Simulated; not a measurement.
# Gap against volume in R-3 (COD entry) Li6TeO6, displaced supercell (156 atoms)

The cell holds 156 atoms: 72 Li, 12 Te and 72 O. Its edges and angles: a = 15.551 Å, b = 15.552 Å, c = 6.854 Å, α = 90.0°, β = 90.0°, γ = 120.0°. It derives from Li6TeO6 (R-3, COD entry), repeated 2×2×1. The starting structure: R-3 (COD entry) Li6TeO6 (cell 7.92, 7.92, 6.964, 90, 90, 120), 2 x 2 x 1 conventional cells; every coordinate displaced by a Gaussian of 0.05 Å.

Calculated with an electronic-structure code: Kohn-Sham DFT, LDA, PAW (set soft_2), plane waves; cutoff 420 eV, k-mesh 1×1×2, fermi-dirac smearing of 0.05 eV. The relaxed cell was scaled evenly and the atoms were relaxed at each volume. The gap is that between the highest filled and the lowest empty Kohn-Sham level on the run's k-points.

| volume (Å³/atom) | gap (eV) |
| --- | --- |
| 8.2824 | 3.757 |
| 8.6505 | 3.58 |
| 8.9265 | ? |
| 9.2026 | 3.358 |
| 9.4787 | 3.268 |
| 9.7548 | 3.189 |

Task: Fit a straight line in ln V to the rows given and interpolate to the withheld row.

Worked fit:

A volume deformation potential makes the spacing linear in u = ln(V/V0), with V0 = 9.2026 Å³ the relaxed volume; v is the spacing.

| u = ln(V/V0) | v (eV) |
| --- | --- |
| -0.105360 | 3.7567 |
| -0.0618754 | 3.58 |
| 0 | 3.3577 |
| 0.0295591 | 3.2684 |
| 0.0582685 | 3.1886 |

With n = 5: mean u = -0.0158816, mean v = 3.43028, Σ(u − ū)² = 0.017937, Σ(u − ū)(v − v̄) = -0.062523. Slope b = -0.062523 / 0.017937 = -3.4857; intercept a = v̄ − b ū = 3.3749.

At the withheld volume u = -0.03046, and v = a + b u.

Prediction at 8.9265: 3.481 eV. The run gave 3.460 eV, so the fit is high by 0.021 eV (0.61 % of the value).

The slope, -3.49 eV, says that the spacing narrows on expansion. Among the rows given, the largest miss of the fit is at 9.2026, by 0.017 eV (3.0 % of the range of the table).

Limits: The table spans 16 % in volume, wide for a linear law. Local or semilocal functionals tend to put gaps under measured ones. The mesh needn't hold the band edges. Spin–orbit coupling is left out, which matters for the levels of the heavy elements.

Measured cost of this study's runs, whether or not they are used above (LDA, Li6TeO6, 156 atoms, k-mesh 1×1×2, cutoff 420 eV), all on 4 threads of Arm Neoverse V2, shared host:

| run | runs | wall time |
| --- | --- | --- |
| SCF and DOS | 1 | 1.9 min |
| relaxation of atoms | 5 | 3.3 to 6.4 min each |

[Hosts, paths, dates, database ids (printed as entryN), source tags and the programs' standing remarks are cut or masked in the printed files.]
